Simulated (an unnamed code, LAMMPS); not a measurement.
# Molecular dynamics of liquid 1,3,5-triphenylbenzene at 473 K (126 atoms)

Aim: follow liquid 1,3,5-triphenylbenzene at 473 K (126 atoms) for a short time with forces from DFT, then look at structure and electrons in the last frame.

Program: the unnamed code. Level of theory: Kohn-Sham DFT, PBE+D3(BJ), PAW (set soft_2), plane waves. Results are calculated unless marked as measured.

**What experiment says.** Mo K-alpha wide-angle X-ray scattering in transmission on the liquid in a heated cell, with the C-H distance assigned from a maximum of the differential radial distribution function (“X-ray diffraction study of structure and molecular correlations in   liquid 1,3,5triphenylbenzene at 473 K”, 2019, arxiv:1908.02165): nearest C–H distance 1.1 Å at 473 K; nearest C–C distance 1.38 Å at 473 K.

### Step 1. Starting point

The cell holds 126 atoms: 72 C and 54 H. Cell: a = 11.401 Å, b = 11.401 Å, c = 11.401 Å, α = 90.0°, β = 90.0°, γ = 90.0°. 3 1,3,5-triphenylbenzene placed at random, at 1.03 g/cm³; overlaps pushed apart, then 10 ps at 573 K with MMFF94 bonds, angles, torsions, charges and radii (Halgren, J. Comput. Chem. 17, 490 (1996)) in harmonic and 12-6 forms. Snapshot after 20 ps at 473 K and fixed volume.

What the set-up can't give: The network of contacts between molecules at the start is that of the classical potential that made the cell. The density was typed from a rule of thumb and may lie off the real one at this temperature. The Brillouin zone is sampled at Γ only, in a cell whose shortest periodic width is 11 Å.

### Step 2. Making the structure

A classical potential supplies the starting structure, since it reaches far longer times than DFT.

This step: classical MD, MMFF94 bonds, angles, torsions, charges and radii (Halgren, J. Comput. Chem. 17, 490 (1996)) in harmonic and 12-6 forms (LAMMPS 22 Jul 2025 - Update 4).

Contents of in.lmp:

```
# liquid 1,3,5-triphenylbenzene
units real
atom_style full
boundary p p p
bond_style harmonic
angle_style harmonic
dihedral_style opls
improper_style harmonic
special_bonds lj 0 0 0.5 coul 0 0 0.75
read_data data.lmp
neigh_modify delay 0 every 1 check yes one 4000
comm_modify cutoff 12.0
timestep 0.5
thermo_style custom step time temp pe press density
thermo_modify norm yes
# push overlapping molecules apart
pair_style soft 2.6
pair_coeff * * 0.0
variable a equal ramp(1,60)
fix ad all adapt 1 pair soft a * * v_a
velocity all create 573 544821 mom yes dist gaussian
fix lim all nve/limit 0.03
fix lan all langevin 573 573 50 544822 zero yes
thermo 1000
run 3000 post no
unfix ad
pair_style lj/cut/coul/long 9.0
pair_modify mix arithmetic tail yes
pair_coeff 1 1 0.0678 3.5860   # C
pair_coeff 2 2 0.0216 2.5400   # H
kspace_style pppm 1.0e-4
thermo 100
minimize 1e-5 1e-3 300 3000
reset_timestep 0
# [... 14 lines left out ...]
compute msd all msd com yes
thermo 5000
fix md all nvt temp 473 473 100
run 20000 post no
print "== T473: mean square displacement over the hold $(c_msd[4]:%.2f) A^2"
unfix md
uncompute msd
write_dump all custom T473.dump id type xs ys zs modify sort id
```

On the command line:

```bash
lmp -in in.lmp -log none -nocite
```

Numbers of over 12 decimals in the logs are rounded to 6 here.

Log:

```text
LAMMPS (22 Jul 2025 - Update 4)
Reading data file ...
  orthogonal box = (0 0 0) to (11.40104 11.40104 11.40104)
  126 atoms
  orthogonal box = (0 0 0) to (11.40104 11.40104 11.40104)
  135 bonds
  216 angles
  324 dihedrals
  72 impropers
   Step          Time           Temp          PotEng         Press         Density
         0   0              573            1.0921235     -30409.189      1.0299995
      1000   500            554.20036      2.3912176      1620.7037      1.0299995
      2000   1000           503.00642      2.2612444      3018.8463      1.0299995
      3000   1500           465.78041      2.3566873      18562.671      1.0299995
PPPM initialization ...
  G vector (1/distance) = 0.26672562
  grid = 5 5 5
  estimated relative force accuracy = 1.666345e-05
   Step          Time           Temp          PotEng         Press         Density
      3000   1500           465.78041      2.6767501      38447.712      1.0299995
      3100   1550           465.78041      0.54873668     11076.719      1.0299995
      3200   1600           465.78041      0.50383131     7702.1963      1.0299995
      3300   1650           465.78041      0.48485117     7024.2496      1.0299995
[... 2 lines left out ...]
  Energy initial, next-to-last, final =
      2.67675011451581  0.484952053522774  0.484851172581009
  Force two-norm initial, final = 649.51836 4.1718228
  Iterations, force evaluations = 300 600
   Step          Time           Temp          PotEng         Press         Density
         0   0              573            0.48485117     8256.5537      1.0299995
      1000   500            493.66314      1.9670275      962.00838      1.0299995
      2000   1000           563.07296      2.0878592      19439.399      1.0299995
   Step          Time           Temp          PotEng         Press         Density
      2000   1000           563.07296      2.0878592      19439.399      1.0299995
[... 5 lines left out ...]
   Step          Time           Temp          PotEng         Press         Density
[... 4 lines left out ...]
   Step          Time           Temp          PotEng         Press         Density
[... 2 lines left out ...]
     25000   24000          456.57488      1.6862851     -4211.3287      1.0299995
     30000   29000          471.37917      1.6837019     -5153.3657      1.0299995
     35000   34000          434.41936      1.7610812     -9727.3286      1.0299995
     37000   36000          463.07549      1.8350247      1796.4264      1.0299995
== T473: mean square displacement over the hold 2.85 A^2
```

The input also reads data.lmp (atoms, bonds and types; not printed here).

### Step 3. Single point at the start

A single point comes first, to see the forces before anything moves.

Contents of input.yaml:

```yaml
crystal:
  lattice:
    - [11.40104, 0.0, 0.0]
    - [0.0, 11.40104, 0.0]
    - [0.0, 0.0, 11.40104]
  atoms:
    - { symbol: C, position: [0.97459, 0.31864, 0.01149] }
    - { symbol: C, position: [0.88563, 0.31642, 0.10159] }
    - { symbol: C, position: [0.81571, 0.40964, 0.12431] }
    - { symbol: C, position: [0.81681, 0.50394, 0.05938] }
    - { symbol: C, position: [0.89942, 0.50919, 0.96531] }
    - { symbol: C, position: [0.97478, 0.41367, 0.93942] }
    - { symbol: C, position: [0.0522, 0.41822, 0.83279] }
    - { symbol: C, position: [0.06594, 0.31987, 0.75254] }
    - { symbol: C, position: [0.13832, 0.33949, 0.66213] }
    - { symbol: C, position: [0.1501, 0.24837, 0.56907] }
    - { symbol: C, position: [0.05575, 0.23129, 0.48982] }
    - { symbol: C, position: [0.06083, 0.15864, 0.3977] }
    - { symbol: C, position: [0.16598, 0.10066, 0.38235] }
    - { symbol: C, position: [0.2624, 0.12143, 0.45626] }
    - { symbol: C, position: [0.25805, 0.19127, 0.55672] }
    - { symbol: C, position: [0.1832, 0.45335, 0.63643] }
    - { symbol: C, position: [0.17573, 0.53965, 0.7232] }
    - { symbol: C, position: [0.23951, 0.64576, 0.7087] }
    - { symbol: C, position: [0.34658, 0.65887, 0.66335] }
    - { symbol: C, position: [0.40123, 0.76682, 0.65042] }
    - { symbol: C, position: [0.33839, 0.8713, 0.66709] }
    - { symbol: C, position: [0.21609, 0.86164, 0.69714] }
    - { symbol: C, position: [0.17871, 0.75005, 0.71777] }
    - { symbol: C, position: [0.11646, 0.52077, 0.82186] }
    - { symbol: H, position: [0.02452, 0.24943, 0.98525] }
    - { symbol: H, position: [0.87631, 0.23706, 0.14979] }
    - { symbol: H, position: [0.75211, 0.398, 0.1991] }
    - { symbol: H, position: [0.7594, 0.57533, 0.07613] }
    - { symbol: H, position: [0.90797, 0.58241, 0.90389] }
    - { symbol: H, position: [0.00948, 0.24358, 0.75741] }
    - { symbol: H, position: [0.97444, 0.27992, 0.50541] }
    - { symbol: H, position: [0.97957, 0.14137, 0.34734] }
    [... 88 atom lines left out ...]
    - { symbol: H, position: [0.54216, 0.8897, 0.20587] }
    - { symbol: H, position: [0.64118, 0.05585, 0.19739] }
    - { symbol: H, position: [0.79765, 0.1108, 0.31404] }
    - { symbol: H, position: [0.86779, 0.97384, 0.47566] }
    - { symbol: H, position: [0.75756, 0.78232, 0.49508] }
    - { symbol: H, position: [0.70472, 0.605, 0.44716] }
kpoints:
  mp_grid: { grid: [1, 1, 1] }
hamiltonian:
  xc: pbe
  dispersion: d3bj
scf:
  occupations: { method: fixed }
output:
  forces: true
```

On the command line:

```bash
dft run input.yaml --threads 4 --pin off --max-ram 8192MiB --backend cpu --events-out ev --progress --plain --runs-dir out
```

Log:

```text
Engine: dft, aarch64-unknown-linux-gnu
Pseudopotentials: kind: paw
Pseudopotential: C, paw, valence charge 4, recommended cutoff 420 eV (normal), C.paw
Pseudopotential: H, paw, valence charge 1, recommended cutoff 420 eV (normal), H.paw
Functional definition: PBE
  parameter kappa = 0.804
  parameter beta = 0.066725
  exchange = pbe_x(kappa = kappa, mu = beta*pi^2/3)
  correlation = pbe_c(beta = beta)
Crystal: 126 atoms, lattice volume = 1481.950 Å³
Basis set: ecut = 420 eV, 28887 PW (Γ), exchange–correlation on 160×160×160 points (8 copies of the dense FFT grid, shifted against one another)
Bands: 297, of which v1, the nominal top of the filled ones, is band 171 counted from 1 (170 counted from 0)
Symmetry: 1 space group operations
Space group: P1 (ITA 1), of the structure as read, at distance tolerance 1.1e-4 Å
k-points: 1
Non-local potential: C, projectors of the file, l = 0: 2, l = 1: 2, l = 2: 1
Non-local potential: H, projectors of the file, l = 0: 2, l = 1: 1
PAW form: soft (Blöchl's): semilocal exchange-correlation on the pseudo side does not see the compensation charge
PAW one-centre angular grid: C, 110 points (default); XC on 64 Gauss nodes
PAW one-centre angular grid: H, 110 points (default); XC on 64 Gauss nodes
Initial density: superposition of atomic densities (neutral atoms: chi_scale 0, normalization atom), corrected by the library's trained network
Initial wavefunctions: pseudopotential atomic-orbital guess
Functional: x = pbe(κ = 0.804, μ = 0.219515), c = pbe(β = 0.066725)
SCF iter   1: F=—  HF=-18925.520728 eV  |F-HF|=—  |Δ(HF+E_count)|=         —  Δρ=3.41e-3  dr2=2.15e-1  ethr=1.77e-3  ⟨swp⟩=5.0  Hψ=941  notcnv=0  defer=123
preconditioner: auto → Resta (q_TF=auto, 2.137 Å⁻¹)  ε∞=2.4  [insulator: Δε(μ)=3.096 eV  Ē_g=15.093 eV  n_scr=250 (ndim 8)  ℏωp=17.8 eV  f_vac=0.255  ε∞_Penn≈2.4]
SCF iter   2: F=—  HF=-18925.507445 eV  |F-HF|=—  |Δ(HF+E_count)|=   1.33e-2  Δρ=1.75e-3  dr2=4.10e-2  ethr=6.29e-5  ⟨swp⟩=2.0  Hψ=414  notcnv=0  defer=124
SCF iter   3: F=—  HF=-18925.520145 eV  |F-HF|=—  |Δ(HF+E_count)|=   1.27e-2  Δρ=6.90e-4  dr2=8.70e-3  ethr=1.20e-5  ⟨swp⟩=3.0  Hψ=310  notcnv=0  defer=47
automatic band count: iteration 3 solves 220 bands in place of 297: the levels show a gap, and the empty bands left out lie too high to hold charge; the band table lists the bands solved (type scf.n_extra_bands for more)
SCF iter   4: F=—  HF=-18925.521571 eV  |F-HF|=—  |Δ(HF+E_count)|=   1.43e-3  Δρ=2.00e-4  dr2=9.06e-4  ethr=2.54e-6  ⟨swp⟩=2.0  Hψ=322  notcnv=0  defer=47
SCF iter   5: F=—  HF=-18925.521837 eV  |F-HF|=—  |Δ(HF+E_count)|=   2.67e-4  Δρ=8.39e-5  dr2=2.00e-4  ethr=2.65e-7  ⟨swp⟩=2.0  Hψ=320  notcnv=0  defer=47
SCF iter   6: F=—  HF=-18925.521823 eV  |F-HF|=—  |Δ(HF+E_count)|=   1.38e-5  Δρ=3.31e-5  dr2=2.43e-5  ethr=5.83e-8  ⟨swp⟩=2.0  Hψ=332  notcnv=0  defer=45
SCF iter   7: F=—  HF=-18925.521962 eV  |F-HF|=—  |Δ(HF+E_count)|=   1.38e-4  Δρ=1.31e-5  dr2=4.17e-6  ethr=7.10e-9  ⟨swp⟩=2.0  Hψ=357  notcnv=0  defer=45
SCF iter   8: F=—  HF=-18925.521961 eV  |F-HF|=—  |Δ(HF+E_count)|=   4.04e-7  Δρ=3.72e-6  dr2=2.96e-7  ethr=1.22e-9  ⟨swp⟩=2.0  Hψ=332  notcnv=0  defer=45
SCF iter   9: F=-18925.521961 eV  HF=-18925.521961 eV  |F-HF|=1.64e-8  |Δ(HF+E_count)|=   5.32e-8  Δρ=1.67e-6  dr2=5.73e-8  ethr=2.92e-11  ⟨swp⟩=4.0  Hψ=724  notcnv=0
SCF 1 converged in 9 iterations: F = -18925.521961 eV  dr2 = 5.73e-8
  greatest PAW one-centre occupation: 0.707 electrons in one spin orbital (limit 2), on the C atom at site 103 (counted from 0), in its partial waves of l = 0
SCF converged after 9 iterations
Free energy (F): -18925.521961 eV
Harris-Foulkes:  -18925.521961 eV  (|F-HF|=1.64e-8)
Internal energy: -18925.521961 eV  (E = F + TS)
E sigma→0 (E₀):  -18925.521961 eV
Fermi energy:    -0.165642 eV
--- Per-component energies (eV) ---
  E_band       = -2426.482424
  E_kinetic    = 7304.541291
  E_local      = -24388.536490  (includes V_loc(G=0)·N_el)
  E_nonlocal   = 2081.297277
  E_hartree    = 9004.116929
  E_xc         = -3939.645996
  E_vxc        = -4898.492047  (∫ρ·V_xc dr)
  E_paw        = -7188.293975  (= ΣΔE_a)
  E_vpaw       = -533.451819  (= ΣTr[D̂ρ^β])
  E_aug_tail   = -0.074164  (compensation charges beyond the density's cutoff)
  E_ewald      = -1790.437590
  E_disp       = -8.489242  (pairwise vdW)
  E_smearing   = -0.000000  (= −TS)
  E_closure    = -0.000000  (closes the sum)
  Σ components = -18925.521961   (vs F -18925.521961, Δ=0.00e0)
--- Forces (eV/Å), atoms counted from 1 ---
  atom   1  C     -3.63549451     1.10044966     2.01327506
  atom   2  C      2.90248560    -1.52583582    -1.49931707
  atom   3  C     -2.04790745    -3.02801184     3.79206404
  atom   4  C      1.88329689     3.34955651    -3.66054322
  atom   5  C     -0.18881674    -0.05758098    -0.05367712
  atom   6  C     -0.00906009     1.42068699    -1.08854258
  atom   7  C     -0.89818696    -1.29992841     1.31565020
  atom   8  C     -1.35358402     2.30828427     3.07970748
  atom   9  C      0.74375177     0.62585101    -3.29112181
  atom  10  C      0.08358059     0.80623821     0.53444100
  atom  11  C     -0.43955658     1.87854711     2.46684930
  atom  12  C     -0.46096767    -1.27966028    -0.86198260
  atom  13  C      0.78231079    -0.49216188    -0.41320927
  atom  14  C      0.45418379    -0.80334103    -0.13480190
[...]
atom 125  H     -0.14793664     0.30018198     0.09099750
  atom 126  H     -1.03808382     0.35940097    -0.00967158
  max |Σ_I F_I| component: 5.57e-5 eV/Å
```

Run time: 6.2 s. Hardware: 4 threads of Arm Neoverse V2, shared host; peak memory 1.4 GiB; 23 s of CPU time.

In the SCF lines HF is the Harris–Foulkes energy and dr2 the Hartree energy of the density residual, in eV; the loop may stop once dr2 is under the threshold and the program's other checks hold. Hψ counts applications of the Hamiltonian.

Read from the output:

* free energy: -18925.5220 eV
* free energy per atom: -150.2026 eV/atom
* SCF cycles: 9
* r.m.s. force component: 1.385 eV/Å
* longest force: 5.555 eV/Å
* Fermi energy: -0.1656 eV

The r.m.s. force component of 1.4 eV/Å sets the starting point.

Length of the force by element:

| element | coordination | atoms | mean length of the force (eV/Å) | spread | least | most |
| --- | --- | --- | --- | --- | --- | --- |
| C | all | 72 | 2.61 | 1.29 | 0.205 | 5.55 |
| H | all | 54 | 1.17 | 0.865 | 0.245 | 5.16 |

(Continued in part 2 of 3.)

[Logs are printed without paths, hosts, clocks, repeated set-up lines and the standing remarks that a program may print on its own settings, such as how far it seeks lower states.]

[Hosts, paths, dates, database ids (printed as entryN), source tags and the programs' standing remarks are cut or masked in the printed files.]

[The MMFF94 radii named for the starting cell were scaled by 0.96; in molecules described by MMFF94, hydrogen bound to N, O or S took a small fixed 12-6 site in their place.]
